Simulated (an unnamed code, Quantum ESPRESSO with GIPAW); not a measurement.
# C_Q, η_Q and the second-order shift of 17O in ZnP2O6

A plane-wave PAW calculation (PBEsol, the unnamed code) gives this electric field gradient, in 10²¹ V/m² and Cartesian axes, at one O site of ZnP2O6 (atom 15; bridging P-O-P, 134°; site symmetry 1):

```
     -3.4480       -2.7168       -3.8830
     -2.7168       -2.8047       10.3722
     -3.8830       10.3722        6.2526
```

17O has spin 5/2, Q = -0.02558 barn and |γ|/2π = 5.7742 MHz/T. The cell is the C2/c form of a database entry, atoms relaxed, static and at 0 K. The PAW files were made for PBE.

**Task.** Find C_Q, η_Q and ν_Q, and the shift and width of the central transition under fast MAS at 18.8 T and 20 T.

1. The tensor is symmetric and traceless. Its eigenvalues, ordered by size, are V_xx = -4.7077, V_yy = -9.5980 and V_zz = 14.3056.

2. η_Q = (V_xx − V_yy)/V_zz = 0.342.

3. C_Q = eQV_zz/h. One unit of 10²¹ V/m² with one barn gives 24.18 MHz, so C_Q = 24.18 × −0.02558 × 14.3056 = -8.848 MHz. A spectrum shows its size, not its sign.

4. ν_Q = 3C_Q/[2I(2I−1)] = 1.327 MHz in size, and P_Q = |C_Q|√(1 + η²/3) = 9.019 MHz.

5. The resonances lie at ν0 = 108.56 and 115.48 MHz, so ν_Q/ν0 is 0.012 at most and second order holds. The centre of gravity moves by δ_Q = −(3/40)(P_Q/ν0)² F × 10⁶ ppm, with F = [I(I+1) − 3/4]/[I²(2I−1)²] = 0.08: -41.4 ppm at 18.8 T and -36.6 ppm at 20 T.

6. Summing the second-order term over orientations gives a full width of 95.4 ppm (10 kHz) and 84.3 ppm (9.7 kHz). In ppm both fall as 1/B²: (18.8/20)² = 0.884. The spinning rate must pass the static width for this shape to show cleanly.

Cost of the run (unnamed code, SCF and fields at the nuclei, PBEsol, ZnP2O6, 18 atoms, k-mesh 3×3×4, cutoff 420 eV): 2.3 s of wall time on 8 threads of Arm Neoverse V2, shared host.

[Banner, clock, file and message-heading lines were taken out of the pw.x and gipaw.x logs.]

[Logs are printed without paths, hosts, clocks, repeated set-up lines and the standing remarks that a program may print on its own settings, such as how far it seeks lower states.]

[Hosts, paths, dates, database ids (printed as entryN), source tags and the programs' standing remarks are cut or masked in the printed files.]

[This study's Quantum ESPRESSO runs used a patched development version (8.0dev).]
